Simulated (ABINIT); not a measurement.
# Excitons of CuI (Marshite) on ever denser meshes, part 2 of 4

Aim: the absorption spectrum of CuI (Marshite) with electron-hole interaction, and what each part of the kernel does.

ABINIT 10.8.3; PBE and many-body steps on it, plane waves. Known limits of the many-body steps: not at the basis limit; d shell near the gap, gap tends to lie low; no spin-orbit coupling; bindings not settled in the k mesh.

So far. Step 5 (Dielectric constant by perturbation theory): The field response gives a mean ε∞ of 6.60, which the model screening below takes as its input. Step 6 (Excitons): The lowest state lies at 1.329 eV, 0.269 eV under the direct gap.

The database entry behind the starting cell differs from later determinations by our own check (about 0.15 % long (mineral sample)), so it need not match the best structure at ambient conditions.

In doubt: a PseudoDojo file used here is known to give poor structures and forces, which bears on pressures, cells, forces and phonons.

## 7. Model screening

Level of this step: Bethe-Salpeter equation on PBE with a scissors shift, plane waves, norm-conserving pseudopotentials (ABINIT).

Contents of run.abi:

```
acell 3*1.0 Angstrom
rprim 
  0.000000000000 3.031500000000 3.031500000000
  3.031500000000 -0.000000000000 3.031500000000
  3.031500000000 3.031500000000 0.000000000000
ntypat 2
znucl 29 53
natom 2
typat 1 2
xred 
  0.250000000000 0.250000000000 0.250000000000
  0.000000000000 0.000000000000 0.000000000000
pp_dirpath "pseudos"
pseudos "Cu.upf, I.upf"
ecut 42
ngkpt 4 4 4
nshiftk 1
shiftk 0 0 0
kptopt 1
chksymbreak 0
istwfk *1
occopt 1
irdwfk 1
optdriver 99
bs_calctype 1
mbpt_sciss 0.505 eV
bs_loband 11
nband 14
bs_exchange_term 1
bs_coulomb_term 21
bs_coupling 0
bs_algorithm 1
bs_freq_mesh 0 5 0.05 eV
zcut 0.1 eV
ecuteps 3
ecutwfn 21
inclvkb 2
mdf_epsinf 6.6
irdden 1
indata_prefix "in"
outdata_prefix "out"
tmpdata_prefix "tmp"
```

Launch:

```console
OMP_NUM_THREADS=1 mpirun -n 8 abinit run.abi > log
```

Numbers of over 12 decimals in the logs are rounded to 6 here.

The program printed:

```text
.Version 10.8.3 of ABINIT. v10.8.2 released Aug 2026.

 Symmetries : space group F-4 3 m (#216); Bravais cF (face-center cubic)
[... echo of the input left out ...]
== DATASET  1 ==================================================================
-   mpi_nproc: 8, omp_nthreads: 1 (-1 if OMP is not activated)

--- !DatasetInfo
iteration_state: {dtset: 1, }
dimensions: {natom: 2, nkpt: 8, mband: 14, nsppol: 1, nspinor: 1, nspden: 1, mpw: 1759, }
cutoff_energies: {ecut:  21.0, pawecutdg:  -1.0, }
electrons: {nelect:   2.60000000E+01, charge:   0.00000000E+00, occopt:   1.00000000E+00, tsmear:   1.00000000E-02, }

 Exciton: Calculation of dielectric properties by solving the Bethe-Salpeter equation
 in frequency domain and reciprocal space on a transitions basis set.
 Based on a program developed by L. Reining, V. Olevano, F. Sottile,
 S. Albrecht, and G. Onida. Incorporated in ABINIT by M. Giantomassi.

.Using double precision arithmetic ; gwpc =  8

[... cell and pseudopotentials left out ...]
--------------------------------------------------------------------------------

 ==== K-mesh for the wavefunctions ====
 Number of points in the irreducible wedge :     8
[... list of points left out ...]
 Together with 24 symmetry operations and time-reversal symmetry
 yields    64 points in the full Brillouin Zone.

 ==== Q-mesh for the screening function ====
 Number of points in the irreducible wedge :     8
[... list of points left out ...]
 Together with 24 symmetry operations and time-reversal symmetry
 yields    64 points in the full Brillouin Zone.

 vcoul_init : cutoff-mode = AUXILIARY_FUNCTION
 q-points for optical limit:   1
     1)      0.000010    0.000020    0.000030
 setmesh: FFT mesh size selected  =    24x   24x   24
[...]
q = (  0.911752  0.911752  0.000000) [r.l.u.]
 Number of electrons calculated from density =   25.9001; Expected =   26.0000
 average of density, n =  0.068881
 r_s =    1.5133
 omega_plasma =   25.3167 [eV]

. Writing resonant excitonic Hamiltonian on file out_BSR; file size=   0.00 [Gb].
 Direct diagonalization of the resonant excitonic Hamiltonian, Matrix size= 192
. Using LAPACK sequential version.
 Excitonic eigenvalues in eV up to n=   32
   1.19697   1.19707   1.19708   2.60457   2.61160   2.61188   2.71039   2.71098
   2.71106   2.71396   2.71401   2.71767   2.71768   2.71808   2.71902   2.71904
   2.72816   2.72818   2.72819   2.92962   2.92967   2.93342   2.93801   2.93819
   2.94158   2.94171   2.94210   3.54529   3.54574   3.55396   3.60595   3.60904

 First excitonic eigenvalue=    1.20 [eV]
 Last  excitonic eigenvalue=    6.36 [eV]

 GW  direct gap       1.60  0.00 [eV]
 EXC direct gap       1.20  0.00 [eV]
 EXC binding energy   0.40  0.00 [eV]

 Excitonic eigenvalues up to the GW energy gap [eV]
  1 (  1.20  0.00)
  2 (  1.20  0.00)
  3 (  1.20  0.00)

 Macroscopic dielectric function:
 omega [eV] <KS_RPA_nlf>  <GW_RPA_nlf>  <BSE>
   0.0000   7.2696   0.0000   5.8352   0.0000   7.3399   0.0000
   0.0500   7.2769   0.0305   5.8378   0.0107   7.3465   0.0272
   0.1000   7.2992   0.0616   5.8458   0.0216   7.3665   0.0549
[...]
0.4000   7.8008   0.3141   6.0139   0.0959   7.8072   0.2678
   0.4500   7.9655   0.3810   6.0647   0.1112   7.9483   0.3201

 Writing KS-RPA macroscopic dielectric function without local fields to file: out_RPA_NLF_MDF
 Writing GW-RPA macroscopic dielectric function without local fields to file: out_GW_NLF_MDF
 Writing EXC Macroscopic dielectric function to file: out_EXC_MDF

== END DATASET(S) ==============================================================
================================================================================

 -outvars: echo values of variables after computation  --------
           etotal      0.0000000000E+00
            nband          14
             nkpt           8
          spgroup         216
 [... the other variables as echoed above ...]

 Calculation completed.
```

It took 2.9 s on 8 MPI ranks of Arm Neoverse V2, shared host; peak memory 0.09 GiB; 22 s of CPU time.

Numbers from this step:

| Quantity | Value |
| --- | --- |
| direct gap of the transition levels | 1.598 eV |
| transitions in the window | 192 |
| first strong exciton (over a fiftieth of the strongest listed) | 1.197 eV |
| lowest state | 1.197 eV |
| binding of the lowest state below the direct gap | 0.4010 eV |
| Coulomb term of one mesh cell | 0.4058 eV |

The binding is 0.99 times the screened Coulomb term of one mesh cell (0.41 eV), so it is not shown settled.

The lowest state lies at 1.197 eV, 0.401 eV under the direct gap.

The ε₂ has structure finer than the step of the table below, so its rows give means over 0.2 eV, whole bins alone (the curve runs from 0 to 5 eV). Peaks (eV: height): BSE 1.20: 20.9, 2.60: 20.3, 4.10: 11.8; no electron-hole interaction 1.60: 18.2, 3.10: 17.1, 4.80: 15.1; Kohn-Sham, no shift 1.10: 18.1, 2.60: 17.1, 4.25: 15.2.

Mean over the three Cartesian directions of q; broadening 0.1 eV; transition window only. Limits: finite bands, cutoff and mesh; d shell near the gap, gap tends to lie low; no spin-orbit coupling; exciton not shown settled in the k mesh. ε₂ against photon energy; means over each step:

```
photon energy (eV)    BSE  no electron-hole interaction  Kohn-Sham, no shift
               0.2  0.116                        0.0445                0.131
               0.4  0.273                        0.0968                0.322
               0.6  0.564                         0.169                0.724
               0.8   1.33                         0.288                 2.11
               1.0   5.10                         0.527                 10.5
               1.2   16.2                          1.18                 9.58
               1.4   4.94                          4.41                 2.04
               1.6   1.49                          14.1                0.903
               1.8  0.906                          4.32                0.680
               2.0  0.913                          1.30                0.779
               2.2   1.49                         0.763                 1.35
               2.4   4.68                         0.705                 4.32
               2.6   16.0                         0.969                 13.7
               2.8   6.63                          2.13                 8.62
               3.0   3.39                          9.32                 3.00
               3.2   1.30                          12.0                 1.26
               3.4   1.16                          6.02                 1.34
               3.6   1.79                          1.77                 1.46
               3.8   2.27                          1.16                 2.32
               4.0   7.81                          1.51                 8.93
               4.2   9.90                          1.58                 14.2
               4.4   6.67                          4.23                 8.26
               4.6   3.14                          12.7                 2.25
               4.8   1.80                          13.0                 1.47
```

## 8. Empty states on the mesh, 6×6×6 mesh, 25 bands

This step: DFT, PBE, plane waves, norm-conserving pseudopotentials.

Contents of run.abi:

```
acell 3*1.0 Angstrom
rprim 
  0.000000000000 3.031500000000 3.031500000000
  3.031500000000 -0.000000000000 3.031500000000
  3.031500000000 3.031500000000 0.000000000000
ntypat 2
znucl 29 53
natom 2
typat 1 2
xred 
  0.250000000000 0.250000000000 0.250000000000
  0.000000000000 0.000000000000 0.000000000000
pp_dirpath "pseudos"
pseudos "Cu.upf, I.upf"
ecut 42
ngkpt 6 6 6
nshiftk 1
shiftk 0 0 0
kptopt 1
chksymbreak 0
iscf -2
irdden 1
istwfk *1
nband 25
nbdbuf 4
tolwfr 1e-09
nstep 60
prtvol 0
indata_prefix "in"
outdata_prefix "out"
tmpdata_prefix "tmp"
```

The program printed:

```text
.Version 10.8.3 of ABINIT. v10.8.2 released Aug 2026.

 Symmetries : space group F-4 3 m (#216); Bravais cF (face-center cubic)
[... echo of the input left out ...]
== DATASET  1 ==================================================================
-   mpi_nproc: 8, omp_nthreads: 1 (-1 if OMP is not activated)

--- !DatasetInfo
iteration_state: {dtset: 1, }
dimensions: {natom: 2, nkpt: 16, mband: 25, nsppol: 1, nspinor: 1, nspden: 1, mpw: 4910, }
cutoff_energies: {ecut:  42.0, pawecutdg:  -1.0, }
[...]
0.07568    0.07568    0.14317    0.14317    0.14317    0.18334    0.32176    0.32176
   0.32176    0.44822    0.49942    0.49942    0.54827    0.54827    0.54827    0.64996
   0.98332
 prteigrs : prtvol=0 or 1, do not print more k-points.

== END DATASET(S) ==============================================================
================================================================================

 -outvars: echo values of variables after computation  --------
            nband          25
             nkpt          16
          spgroup         216
 [... the other variables as echoed above ...]

 Calculation completed.
```

Run time: 5.4 s. Hardware: 8 MPI ranks; peak memory 0.55 GiB.

Numbers from this step:

```
gap                                                           : 1.093 eV
k of the valence top                                          : 0, 0, 0
k of the conduction bottom                                    : 0, 0, 0
least direct gap                                              : 1.093 eV
k points computed                                             : 16
lowest point of the top converged band, above the valence top : 10.70 eV
```

On this mesh the gap is 1.093 eV.

## 9. k mesh (6×6×6)

This step: Bethe-Salpeter equation on PBE with a scissors shift, plane waves, norm-conserving pseudopotentials.

run.abi, as its differences from that of step 8:

```diff
@@ -20,10 +20,21 @@
 chksymbreak 0
-iscf -2
+istwfk *1
+occopt 1
+irdwfk 1
+optdriver 99
+bs_calctype 1
+mbpt_sciss 0.505 eV
+bs_loband 11
+nband 14
+bs_exchange_term 1
+bs_coulomb_term 21
+bs_coupling 0
+bs_algorithm 1
+bs_freq_mesh 0 5 0.05 eV
+zcut 0.1 eV
+ecuteps 3
+ecutwfn 21
+inclvkb 2
+mdf_epsinf 6.6
 irdden 1
-istwfk *1
-nband 25
-nbdbuf 4
-tolwfr 1e-09
-nstep 60
-prtvol 0
 indata_prefix "in"
```

The program printed:

```text
.Version 10.8.3 of ABINIT. v10.8.2 released Aug 2026.

 Symmetries : space group F-4 3 m (#216); Bravais cF (face-center cubic)
[... echo of the input left out ...]
== DATASET  1 ==================================================================
-   mpi_nproc: 8, omp_nthreads: 1 (-1 if OMP is not activated)

--- !DatasetInfo
iteration_state: {dtset: 1, }
dimensions: {natom: 2, nkpt: 16, mband: 14, nsppol: 1, nspinor: 1, nspden: 1, mpw: 1759, }
cutoff_energies: {ecut:  21.0, pawecutdg:  -1.0, }
electrons: {nelect:   2.60000000E+01, charge:   0.00000000E+00, occopt:   1.00000000E+00, tsmear:   1.00000000E-02, }

 Exciton: Calculation of dielectric properties by solving the Bethe-Salpeter equation
 in frequency domain and reciprocal space on a transitions basis set.
 Based on a program developed by L. Reining, V. Olevano, F. Sottile,
 S. Albrecht, and G. Onida. Incorporated in ABINIT by M. Giantomassi.

.Using double precision arithmetic ; gwpc =  8

[... cell and pseudopotentials left out ...]
--------------------------------------------------------------------------------

 ==== K-mesh for the wavefunctions ====
 Number of points in the irreducible wedge :    16
[... list of points left out ...]
 Together with 24 symmetry operations and time-reversal symmetry
 yields   216 points in the full Brillouin Zone.

 ==== Q-mesh for the screening function ====
 Number of points in the irreducible wedge :    16
[... list of points left out ...]
 Together with 24 symmetry operations and time-reversal symmetry
 yields   216 points in the full Brillouin Zone.

 vcoul_init : cutoff-mode = AUXILIARY_FUNCTION
 q-points for optical limit:   1
     1)      0.000010    0.000020    0.000030
 setmesh: FFT mesh size selected  =    24x   24x   24
[...]
q = (  0.911752  0.911752  0.000000) [r.l.u.]
 Number of electrons calculated from density =   25.8999; Expected =   26.0000
 average of density, n =  0.068881
 r_s =    1.5133
 omega_plasma =   25.3166 [eV]

. Writing resonant excitonic Hamiltonian on file out_BSR; file size=   0.00 [Gb].
 Direct diagonalization of the resonant excitonic Hamiltonian, Matrix size= 648
. Using LAPACK sequential version.
 Excitonic eigenvalues in eV up to n=   32
   1.32210   1.32213   1.32213   2.38473   2.38538   2.38540   2.44475   2.44475
   2.44619   2.44620   2.44620   2.46354   2.46356   2.46357   2.46453   2.46453
   2.46453   2.46490   2.46491   2.92203   2.92832   2.92837   2.95936   2.95938
   2.95939   2.96917   2.96917   2.98169   2.98169   2.98250   2.98256   2.98256

 First excitonic eigenvalue=    1.32 [eV]
 Last  excitonic eigenvalue=    5.92 [eV]

 GW  direct gap       1.60  0.00 [eV]
 EXC direct gap       1.32  0.00 [eV]
 EXC binding energy   0.28  0.00 [eV]

 Excitonic eigenvalues up to the GW energy gap [eV]
  1 (  1.32  0.00)
  2 (  1.32  0.00)
  3 (  1.32  0.00)

 Macroscopic dielectric function:
 omega [eV] <KS_RPA_nlf>  <GW_RPA_nlf>  <BSE>
   0.0000   4.3158   0.0000   3.6894   0.0000   4.2534   0.0000
   0.0500   4.3184   0.0107   3.6905   0.0042   4.2554   0.0080
   0.1000   4.3262   0.0215   3.6936   0.0084   4.2613   0.0161
[...]
0.4000   4.4998   0.1068   3.7583   0.0365   4.3879   0.0738
   0.4500   4.5559   0.1285   3.7776   0.0421   4.4269   0.0866

 Writing KS-RPA macroscopic dielectric function without local fields to file: out_RPA_NLF_MDF
 Writing GW-RPA macroscopic dielectric function without local fields to file: out_GW_NLF_MDF
 Writing EXC Macroscopic dielectric function to file: out_EXC_MDF

== END DATASET(S) ==============================================================
================================================================================

 -outvars: echo values of variables after computation  --------
           etotal      0.0000000000E+00
            nband          14
             nkpt          16
          spgroup         216
 [... the other variables as echoed above ...]

 Calculation completed.
```

It took 8.8 s on 8 MPI ranks; peak memory 0.76 GiB; 70 s of CPU time.

Numbers from this step:

* direct gap of the transition levels: 1.598 eV
* transitions in the window: 648
* first strong exciton (over a fiftieth of the strongest listed): 1.322 eV
* lowest state: 1.322 eV
* binding of the lowest state below the direct gap: 0.2760 eV
* Coulomb term of one mesh cell: 0.2706 eV

The binding is 1.0 times the screened Coulomb term of one mesh cell (0.27 eV), so it is not shown settled.

The lowest state lies at 1.322 eV, 0.276 eV under the direct gap.

The window of bands is narrower than in the first exciton run, so this row is not like for like with it.

## 10. Empty states on the mesh, 8×8×8 mesh, 25 bands

This step: DFT, PBE, plane waves, norm-conserving pseudopotentials.

Contents of run.abi:

```
acell 3*1.0 Angstrom
rprim 
  0.000000000000 3.031500000000 3.031500000000
  3.031500000000 -0.000000000000 3.031500000000
  3.031500000000 3.031500000000 0.000000000000
ntypat 2
znucl 29 53
natom 2
typat 1 2
xred 
  0.250000000000 0.250000000000 0.250000000000
  0.000000000000 0.000000000000 0.000000000000
pp_dirpath "pseudos"
pseudos "Cu.upf, I.upf"
ecut 42
ngkpt 8 8 8
nshiftk 1
shiftk 0 0 0
kptopt 1
chksymbreak 0
iscf -2
irdden 1
istwfk *1
nband 25
nbdbuf 4
tolwfr 1e-09
nstep 60
prtvol 0
indata_prefix "in"
outdata_prefix "out"
tmpdata_prefix "tmp"
```

The program printed:

```text
.Version 10.8.3 of ABINIT. v10.8.2 released Aug 2026.

 Symmetries : space group F-4 3 m (#216); Bravais cF (face-center cubic)
[... echo of the input left out ...]
== DATASET  1 ==================================================================
-   mpi_nproc: 8, omp_nthreads: 1 (-1 if OMP is not activated)

--- !DatasetInfo
iteration_state: {dtset: 1, }
dimensions: {natom: 2, nkpt: 29, mband: 25, nsppol: 1, nspinor: 1, nspden: 1, mpw: 4916, }
cutoff_energies: {ecut:  42.0, pawecutdg:  -1.0, }
[...]
0.07568    0.07568    0.14317    0.14317    0.14317    0.18334    0.32176    0.32176
   0.32176    0.44822    0.49942    0.49942    0.54827    0.54827    0.54827    0.64996
   0.98332
 prteigrs : prtvol=0 or 1, do not print more k-points.

== END DATASET(S) ==============================================================
================================================================================

 -outvars: echo values of variables after computation  --------
            nband          25
             nkpt          29
          spgroup         216
 [... the other variables as echoed above ...]

 Calculation completed.
```

It took 8.7 s on 8 MPI ranks; peak memory 0.58 GiB.

Numbers from this step:

```yaml
gap: 1.093 eV
k_of_the_valence_top: 0, 0, 0
k_of_the_conduction_bottom: 0, 0, 0
least_direct_gap: 1.093 eV
k_points_computed: 29
lowest_point_of_the_top_converged_band_above_the_valence_top: 10.57 eV
```

On this mesh the gap is 1.093 eV.

## 11. k mesh (8×8×8)

This step: Bethe-Salpeter equation on PBE with a scissors shift, plane waves, norm-conserving pseudopotentials.

run.abi, as its differences from that of step 10:

```diff
@@ -20,10 +20,21 @@
 chksymbreak 0
-iscf -2
+istwfk *1
+occopt 1
+irdwfk 1
+optdriver 99
+bs_calctype 1
+mbpt_sciss 0.505 eV
+bs_loband 11
+nband 14
+bs_exchange_term 1
+bs_coulomb_term 21
+bs_coupling 0
+bs_algorithm 1
+bs_freq_mesh 0 5 0.05 eV
+zcut 0.1 eV
+ecuteps 3
+ecutwfn 21
+inclvkb 2
+mdf_epsinf 6.6
 irdden 1
-istwfk *1
-nband 25
-nbdbuf 4
-tolwfr 1e-09
-nstep 60
-prtvol 0
 indata_prefix "in"
```

The program printed:

```text
.Version 10.8.3 of ABINIT. v10.8.2 released Aug 2026.

 Symmetries : space group F-4 3 m (#216); Bravais cF (face-center cubic)
[... echo of the input left out ...]
== DATASET  1 ==================================================================
-   mpi_nproc: 8, omp_nthreads: 1 (-1 if OMP is not activated)

--- !DatasetInfo
iteration_state: {dtset: 1, }
dimensions: {natom: 2, nkpt: 29, mband: 14, nsppol: 1, nspinor: 1, nspden: 1, mpw: 1759, }
cutoff_energies: {ecut:  21.0, pawecutdg:  -1.0, }
[...]
Writing KS-RPA macroscopic dielectric function without local fields to file: out_RPA_NLF_MDF
 Writing GW-RPA macroscopic dielectric function without local fields to file: out_GW_NLF_MDF
 Writing EXC Macroscopic dielectric function to file: out_EXC_MDF

== END DATASET(S) ==============================================================
================================================================================

 -outvars: echo values of variables after computation  --------
           etotal      0.0000000000E+00
            nband          14
             nkpt          29
          spgroup         216
 [... the other variables as echoed above ...]

 Calculation completed.
```

The job ended after 45 s (8 MPI ranks; peak memory 1.1 GiB; 5.9 min of CPU time).

Numbers from this step:

```yaml
direct_gap_of_the_transition_levels: 1.598 eV
transitions_in_the_window: 1536
first_strong_exciton_over_a_fiftieth_of_the_strongest_listed: 1.389 eV
lowest_state: 1.389 eV
binding_of_the_lowest_state_below_the_direct_gap: 0.2089 eV
coulomb_term_of_one_mesh_cell: 0.2029 eV
```

The binding is 1.0 times the screened Coulomb term of one mesh cell (0.20 eV), so it is not shown settled.

The lowest state lies at 1.389 eV, 0.209 eV under the direct gap.

The window of bands is narrower than in the first exciton run, so this row is not like for like with it.

[end of part 2 of 4]

[Paths, hosts, dates, memory and timing lines, banners, echoed tables and standing remarks are left out of the program output.]

[Logs are printed without paths, hosts, clocks, repeated set-up lines and the standing remarks that a program may print on its own settings, such as how far it seeks lower states.]

[Runs of the session that timed out or met a known fault of the program may be left out.]

[Hosts, paths, dates, database ids (printed as entryN), source tags and the programs' standing remarks are cut or masked in the printed files.]

[G0W0 gaps are taken among the corrected bands and points alone; a level outside them can change the order at an edge.]

[Where the unnamed code stands beside ABINIT at settings called matched, ABINIT's density can come from a denser mesh and the files from another edition; pairs whose starting gaps differed by over 0.03 eV were left out, so agreement reads better than it is.]
